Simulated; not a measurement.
# LiMgVO4 (Cmcm):V_Li, thermodynamic levels from a 56-atom cell

Charge states of V_Li in LiMgVO4 (Cmcm), set against the band edges. Model: a cell of 56 host atoms with 1 Li taken out.

Method: place-levels on PBEsol runs: charge-transition levels and formation energies with image-charge correction and potential alignment at the atomic sites.

### Step 1. Starting point

The cell holds 55 atoms: 7 Li, 8 Mg, 8 V and 32 O. Its edges and angles: a = 10.594 Å, b = 8.385 Å, c = 10.248 Å, α = 68.5°, β = 47.4°, γ = 64.1°. It derives from LiMgVO4 (space group Cmcm). Nearest the centre at fractional (0.544, 0.706, 0.294): O24 at 1.93 Å, O54 at 1.93 Å, O51 at 2.08 Å, O30 at 2.08 Å, V22 at 2.64 Å, O50 at 3.08 Å, O28 at 3.08 Å, V18 at 3.12 Å.

Screening for the image-charge correction: ε∞ = (3.63, 3.69, 3.60), ε0 = (12.15, 8.58, 7.38), from a response run on this crystal (DFPT, PBEsol) at that run's own cell.

The cell's shortest repeat is 8.4 Å.

### Step 2. Charge states

Levels follow from differences of total energies between charge states, each relaxed by itself.

Each atom starts 0.05 Å or so off its site in a random direction: a symmetric start keeps its symmetry, and would miss off-centre moves and Jahn–Teller distortions. Forces are taken at one point at (¼, ¼, ¼). The cell holds 1 electron more than the neutral one, with a uniform background that keeps it neutral on the whole.

The sampling was tested on the host first: at the k-points planned (1x1x1 shifted 0.25 0.25 0.25) its energy lies 0.001 eV an atom from the dense-mesh value, under the bound of 0.02 eV set for this test; that bounds the host's error, not the defect's.

One state's input; the others differ in charge, spin, start and seed, and in occupations where the table says so.

The input, qm1.relax/input.yaml:

```yaml
crystal:
  lattice:
    - [0.0, 8.5717248, 6.22503206]
    - [5.61714234, 0.0, 6.22503206]
    - [5.61714234, 8.5717248, 0.0]
  atoms:
    - { symbol: Li, position: [0.4561773, 0.2938227, 0.2061773] }
    - { symbol: Li, position: [0.4561773, 0.2938227, 0.7061773] }
[... 5 atom lines left out ...]
    - { symbol: Mg, position: [0.0, 0.5, 0.0] }
[... 1 atom line left out ...]
    - { symbol: Mg, position: [0.5, 0.0, 0.0] }
[... 1 atom line left out ...]
    - { symbol: Mg, position: [0.25, 0.75, 0.25] }
    - { symbol: Mg, position: [0.25, 0.75, 0.75] }
    - { symbol: Mg, position: [0.75, 0.25, 0.25] }
[... 2 atom lines left out ...]
    - { symbol: V, position: [0.30234376, 0.44765624, 0.55234376] }
    - { symbol: V, position: [0.80234376, 0.94765624, 0.05234376] }
[... 1 atom line left out ...]
    - { symbol: V, position: [0.19765624, 0.05234376, 0.44765624] }
[... 1 atom line left out ...]
    - { symbol: V, position: [0.69765624, 0.55234376, 0.44765624] }
    - { symbol: V, position: [0.69765624, 0.55234376, 0.94765624] }
    - { symbol: O, position: [0.35567399, 0.61446977, 0.38553023] }
[... 3 atom lines left out ...]
    - { symbol: O, position: [0.25754378, 0.99245622, 0.26235582] }
[... 1 atom line left out ...]
    - { symbol: O, position: [0.75754378, 0.49245622, 0.26235582] }
[... 5 atom lines left out ...]
    - { symbol: O, position: [0.36446977, 0.10567399, 0.39432601] }
[... 2 atom lines left out ...]
    - { symbol: O, position: [0.86446977, 0.60567399, 0.89432601] }
[... 1 atom line left out ...]
    - { symbol: O, position: [0.14432601, 0.88553023, 0.61446977] }
    - { symbol: O, position: [0.64432601, 0.38553023, 0.11446977] }
[... 7 atom lines left out ...]
    - { symbol: O, position: [0.51235582, 0.73764418, 0.00754378] }
    - { symbol: O, position: [0.51235582, 0.73764418, 0.50754378] }
[... 2 atom lines left out ...]
    - { symbol: O, position: [0.63553023, 0.89432601, 0.10567399] }
    - { symbol: O, position: [0.63553023, 0.89432601, 0.60567399] }
  host:
    repeats: [1, 1, 1]
    atoms:
      - { symbol: Li, position: [0.4561773, 0.2938227, 0.2061773] }
      - { symbol: Li, position: [0.4561773, 0.2938227, 0.7061773] }
      # ... 54 more atoms of the perfect host
total_charge: -1
basis:
  ecutwfc: 420
  xc_grid: 2
hamiltonian:
  xc: pbesol
kpoints:
  mp_grid: { grid: [1, 1, 1], shift: [0.25, 0.25, 0.25] }
scf:
  occupations: { method: fixed }
  max_iter: 80
output:
  forces: true
  charged_corrections:
    epsilon: [3.63, 3.69, 3.6]
    static_epsilon: [12.15, 8.58, 7.38]
    defect_position: [0.543823, 0.706177, 0.293823]
relax:
  f_tol: 0.02
  max_steps: 80
  random_displacement: { amplitude: 0.05, seed: 5104 }
checkpoint:
  write: "../qm1.relax.run"
  compress: false
  write_wavefunctions: true
  write_every: 100000
```

Started as:

```bash
dft run input.yaml --threads 4 --pin off --max-ram 7536MiB --backend cpu --events-out ev --progress --plain --runs-dir out
```

The relaxed structure is kept and the sampling changed to a 2×2×2 shifted mesh.

The run of this state that the levels use, under PBEsol:

The input, qm1.point/input.yaml:

```yaml
crystal:
  checkpoint: "../qm1.relax.run"
  host: checkpoint
total_charge: -1
basis:
  ecutwfc: 420
  xc_grid: 2
hamiltonian:
  xc: pbesol
kpoints:
  mp_grid: { grid: [2, 2, 2], shift: [0.5, 0.5, 0.5] }
scf:
  occupations: { method: fermi_dirac, width: 0.01 }
  max_iter: 80
output:
  forces: true
  eigenvalues: true
  charged_corrections:
    epsilon: [3.63, 3.69, 3.6]
    static_epsilon: [12.15, 8.58, 7.38]
    defect_position: [0.543823, 0.706177, 0.293823]
  eigenstates: { localisation: true }
  populations: true
  band_densities: [{ bands: [v1, v1] }, { bands: [c1, c1] }]
  write_density: true
  write_potential: true
  volumetric_format: npy
checkpoint:
  read: "../qm1.relax.run"
  write: "../qm1.point.run"
  compress: false
  write_wavefunctions: false
  write_every: 100000
```

Relaxations under PBEsol at one point at (¼, ¼, ¼); times on 4 threads of Arm Neoverse V1, shared host:

```csv
charge,moment (μB),occupations,outcome,steps,largest displacement against the far atoms (Å),time
−1,0,fixed,converged,6,0.13,50 s
0,1,fixed,converged,9,0.13,3.1 min
+1,0,fixed,converged,8,0.13,78 s
+1,2,fixed,converged,9,0.11,3.4 min
```

Single points under PBEsol at a 2×2×2 shifted mesh; times on 4 threads of Arm Neoverse V1, shared host:

```csv
charge,moment (μB),occupations,outcome,time
−1,0,fermi-dirac,converged,44 s
0,1,fermi-dirac,converged,2.6 min
+1,0,fermi-dirac,converged,76 s
+1,2,fermi-dirac,converged,2.6 min
```

Distances (Å) from the ideal centre to the nearest atoms after relaxation with PBEsol:

```csv
charge,moment (μB),1.,2.,3.,4.,5.,6.
−1,0,O 2.03,O 2.03,O 2.21,O 2.21,V 2.61,O 3.11
0,1,O 1.99,O 2.02,O 2.19,O 2.21,V 2.61,O 3.10
+1,0,O 1.98,O 1.98,O 2.17,O 2.22,V 2.60,O 3.10
+1,2,O 1.97,O 2.00,O 2.18,O 2.20,V 2.60,V 3.11
```

### Step 3. Placing the levels, PBEsol

A charged cell interacts with its images and the background, and its potential has another zero than the host's. place-levels removes the first by a point-charge model, screened by the static dielectric constant since the ions have relaxed around the charge, and the second by comparing potentials at atoms far from the defect.

The host is a run of the defect-free crystal in the same cutoffs, grids and k-points, so that basis and sampling errors cancel in part in the differences. Its band edges come from a run of the primitive cell that searches the zone for them. The host is run in a cell of 28 atoms on a matching mesh. Chemical potentials are energies per atom of Li (bcc), run with the same functional and cutoff.

The input, levels.point.yaml:

```yaml
host:
  run: host.point.run
  levels_from: { run: edges.point.run }
states: [qm1.point.run, q0_M1.point.run, qp1.point.run, qp1_M2.point.run]
geometry_from:
  qm1.point.run: qm1.relax.run
  q0_M1.point.run: q0_M1.relax.run
  qp1.point.run: qp1.relax.run
  qp1_M2.point.run: qp1_M2.relax.run
  host.point.run: host.relax.run
chemical_potentials:
  Li:
    energy: -202.99658
    dataset: "<sha256 of the dataset>"
epsilon: [3.63, 3.69, 3.6]
static_epsilon: [12.15, 8.58, 7.38]
vertical:
  - { from: qm1.point.run, to: qm1.point_neutral.run }
  - { from: qp1.point.run, to: qp1.point_neutral.run }
  - { from: qp1_M2.point.run, to: qp1_M2.point_neutral.run }
```

Started as:

```bash
dft place-levels levels.point.yaml -- --threads 4 --pin off --max-ram 7536MiB
```

Numbers of over 12 decimals in the logs are rounded to 6 here.

The log of the run:

```text
[... repeated set-up lines and file paths are left out, and long positions are rounded to six places ...]
(+1/0) 0.000 eV above the valence edge (-0.328 eV without the band-filling correction), 3.414 eV under the conduction edge
(0/-1) 0.052 eV above the valence edge, 3.362 eV under the conduction edge
formation energy of charge +1: +5.119 eV with the Fermi level at the valence edge
formation energy of charge 0: +5.119 eV with the Fermi level at the valence edge
formation energy of charge -1: +5.172 eV with the Fermi level at the valence edge
vertical -1 to 0: no energy, since no alignment is typed
  the change from vertical[0].from (qm1.point.run) to vertical[0].to (qm1.point_neutral.run): by its potential at epsilon [3.63, 3.69, 3.6] it stands at 0.684 0.567 0.435, with an rms radius of about 4.2 Å (2.4 2.4 2.4 Å across the planes of the cell's [...]
vertical +1 to 0: no energy, since no alignment is typed
  the change from vertical[1].from (qp1.point.run) to vertical[1].to (qp1.point_neutral.run): by its potential at epsilon [3.63, 3.69, 3.6] it stands at 0.681 0.647 0.413, with an rms radius of about 6.1 Å (3.5 3.6 3.6 Å across the planes of the cell's [...]
vertical +1 to 0: no energy, since no alignment is typed
  the change from vertical[2].from (qp1_M2.point.run) to vertical[2].to (qp1_M2.point_neutral.run): by its potential at epsilon [3.63, 3.69, 3.6] it stands at 0.665 0.567 0.413, with an rms radius of about 4.8 Å (2.8 2.7 2.8 Å across the planes of the cell's [...]
  edges by pbesol of host.levels_from (edges.point.run), its mesh sampled to repeats of 30.74 Å (the valence edge +0.114 eV and the conduction edge -0.045 eV from those of the host's own run), gap 3.414 eV; the host is sampled to repeats of 16.77 Å
  the defect's cells are sampled to repeats of 16.77 Å, like sampling
  charge +1: -57808.2290 eV with its correction of -0.036 eV, at epsilon [12.15, 8.58, 7.38], aligned at sites: -0.3028 eV, mean over 28 atomic sites at or beyond 4.19 Å from the defect at [0.5438, 0.7062, 0.2938], with +0.000000 for the charge's moments and [...]
  states[3] (qp1_M2.point.run): levels filled in part (TS 0.007 eV): its energy is of no whole electron's
  charge 0: +0.000 eV for its dipole among its images, +0.000 omitted
  states[1] (q0_M1.point.run): levels filled in part (TS 0.007 eV): its energy is of no whole electron's
  charge -1: -57797.8910 eV with its correction of +0.333 eV, at epsilon [12.15, 8.58, 7.38], aligned at sites: -0.0666 eV, mean over 28 atomic sites at or beyond 4.19 Å from the defect at [0.5438, 0.7062, 0.2938], with +0.044765 for the charge's moments and [...]
  charge +1: states[2] (qp1.point.run) stands 0.044 eV higher, with a moment of 0.00 μB against 2.00
  states[2] (qp1.point.run): levels filled in part (TS 0.015 eV): its energy is of no whole electron's
  of states[3] (qp1_M2.point.run): it parts from the run at its places by a charge that spreads by about 2.8 Å along one vector (1.3 Å or more is wide), by its potential at epsilon [3.63, 3.69, 3.6], taken for that of held ions (one typed too small widens [...]
  of states[1] (q0_M1.point.run): its displacements don't fall off away from the defect: farther atoms stand 0.041 Å off the host's places. [...]
  of states[0] (qm1.point.run): it parts from the run at its places by a charge that spreads by about 2.4 Å along one vector (1.3 Å or more is wide), by its potential at epsilon [3.63, 3.69, 3.6], taken for that of held ions (one typed too small widens it), [...]
  of states[2] (qp1.point.run): it parts from the run at its places by a charge that spreads by about 3.6 Å along one vector (1.3 Å or more is wide), by its potential at epsilon [3.63, 3.69, 3.6], taken for that of held ions (one typed too small widens it), [...]
  of vertical[0].from (qm1.point.run): its displacements don't fall off away from the defect: farther atoms stand 0.054 Å off the host's places. [...]
  vertical[0].to (qm1.point_neutral.run): levels filled in part (TS 0.006 eV): its energy is of no whole electron's
  of vertical[0].to (qm1.point_neutral.run): its displacements don't fall off away from the defect: farther atoms stand 0.054 Å off the host's places. [...]
  vertical[1].from (qp1.point.run): levels filled in part (TS 0.015 eV): its energy is of no whole electron's
  of vertical[1].from (qp1.point.run): its displacements don't fall off away from the defect: farther atoms stand 0.034 Å off the host's places. [...]
  vertical[1].to (qp1.point_neutral.run): levels filled in part (TS 0.007 eV): its energy is of no whole electron's
  of vertical[1].to (qp1.point_neutral.run): its displacements don't fall off away from the defect: farther atoms stand 0.034 Å off the host's places. [...]
  vertical[2].from (qp1_M2.point.run): levels filled in part (TS 0.007 eV): its energy is of no whole electron's
  of vertical[2].from (qp1_M2.point.run): its displacements don't fall off away from the defect: farther atoms stand 0.034 Å off the host's places. [...]
  vertical[2].to (qp1_M2.point_neutral.run): levels filled in part (TS 0.006 eV): its energy is of no whole electron's
  of vertical[2].to (qp1_M2.point_neutral.run): its displacements don't fall off away from the defect: farther atoms stand 0.034 Å off the host's places. [...]
```

Run time: 0.45 s. Hardware: 4 threads of Arm Neoverse V1, shared host.

Under PBEsol the gap is 3.41 eV, (+1/0) 0.00 (with band filling), (0/−1) 0.05 eV.

Levels between the charges placed, in eV above the valence top:

```csv
,gap (eV),(+1/0),(0/−1)
PBEsol,3.41,0.00,0.05
```

Corrections by state:

```csv
charge,moment (μB),image terms and alignment (eV),band filling (eV),ε used,"over the lowest of its charge, as the program ranks them, band filling apart (eV)"
+1,2.0,-0.036,-0.328,"principal values (7.38, 8.58, 12.15)",0.000
0,1.0,0.000,-,-,0.000
−1,0.0,0.333,-,"principal values (7.38, 8.58, 12.15)",0.000
+1,0.0,-0.052,-,"principal values (7.38, 8.58, 12.15)",0.044
```

The charged structures listed were also run neutral, and place-levels reads from each pair, by the potential or the spins, how wide the charge is by which they differ; that can be the carrier of either run.

```csv
charge,rms radius (Å),spread where it is widest against the cell (Å),wide from (Å),reading
+1,4.8,2.83,1.30,wide
−1,4.2,2.42,1.30,wide
```

The neutral runs of these pairs need not share the spin of the lowest neutral state, and very wide values only mean spread over the cell.

From the program's caveats on the states, each cut to its opening words:

- charge +1 (2 μB): it parts from the run at its places by a charge that spreads by about 2.8 Å along one vector (1.3 Å or more is wide), by its potential at epsilon [3.63, 3.69, [...]
- charge +1 (2 μB): a band-filling correction moves a carrier to the host's band edge, which changes its energy by -0.328 eV
- charge +1 (2 μB), +1: its displacements don't fall off away from the defect: farther atoms stand 0.034 Å off the host's places
- charge 0 (1 μB): its displacements don't fall off away from the defect: farther atoms stand 0.041 Å off the host's places
- charge −1: it parts from the run at its places by a charge that spreads by about 2.4 Å along one vector (1.3 Å or more is wide), by its potential at epsilon [3.63, 3.69, [...]
- charge −1: its displacements don't fall off away from the defect: farther atoms stand 0.054 Å off the host's places
- charge +1: it parts from the run at its places by a charge that spreads by about 3.6 Å along one vector (1.3 Å or more is wide), by its potential at epsilon [3.63, 3.69, [...]
- charge +1: the host's ions (past the first shell or, of a walk that freed a part, those that it held) aren't shown at rest: they stand up to 0.052 Å off their sites, 0.52 [...]

Chemical potentials of the elements' reference phases, run alike. Formation energies (elemental references), with the Fermi level at the valence top and at the conduction bottom (gap 3.41 eV):

```csv
charge,at valence top (eV),at conduction bottom (eV),correction included (eV)
+1,5.12,8.53,-0.36
0,5.12,5.12,0.00
−1,5.17,1.76,0.33
```

Fermi level (eV), lowest formation energy (eV) and a bar from the least value:
```
     0.00       5.12 ##############################
     0.31       4.86 ############################
     0.62       4.55 #########################
     0.93       4.24 ######################
     1.24       3.93 ###################
     1.55       3.62 #################
     1.86       3.31 ##############
     2.17       3.00 ###########
     2.48       2.69 ########
     2.79       2.38 ######
     3.10       2.07 ###
     3.41       1.76
```

[end of part 1 of 2]

[Logs are printed without paths, hosts, clocks, repeated set-up lines and the standing remarks that a program may print on its own settings, such as how far it seeks lower states.]

[Hosts, paths, dates, database ids (printed as entryN), source tags and the programs' standing remarks are cut or masked in the printed files.]

[Where a table of states has a column of steps, it counts the stored structures, which are thinned; the runs took as many ionic steps or more.]

[A defect's name tells the site on which it was built; relaxed atoms can leave that site.]

[For some hosts the program warned that the k-mesh of the response run may be too coarse for force constants and the static dielectric constant; such warnings are not shown here.]
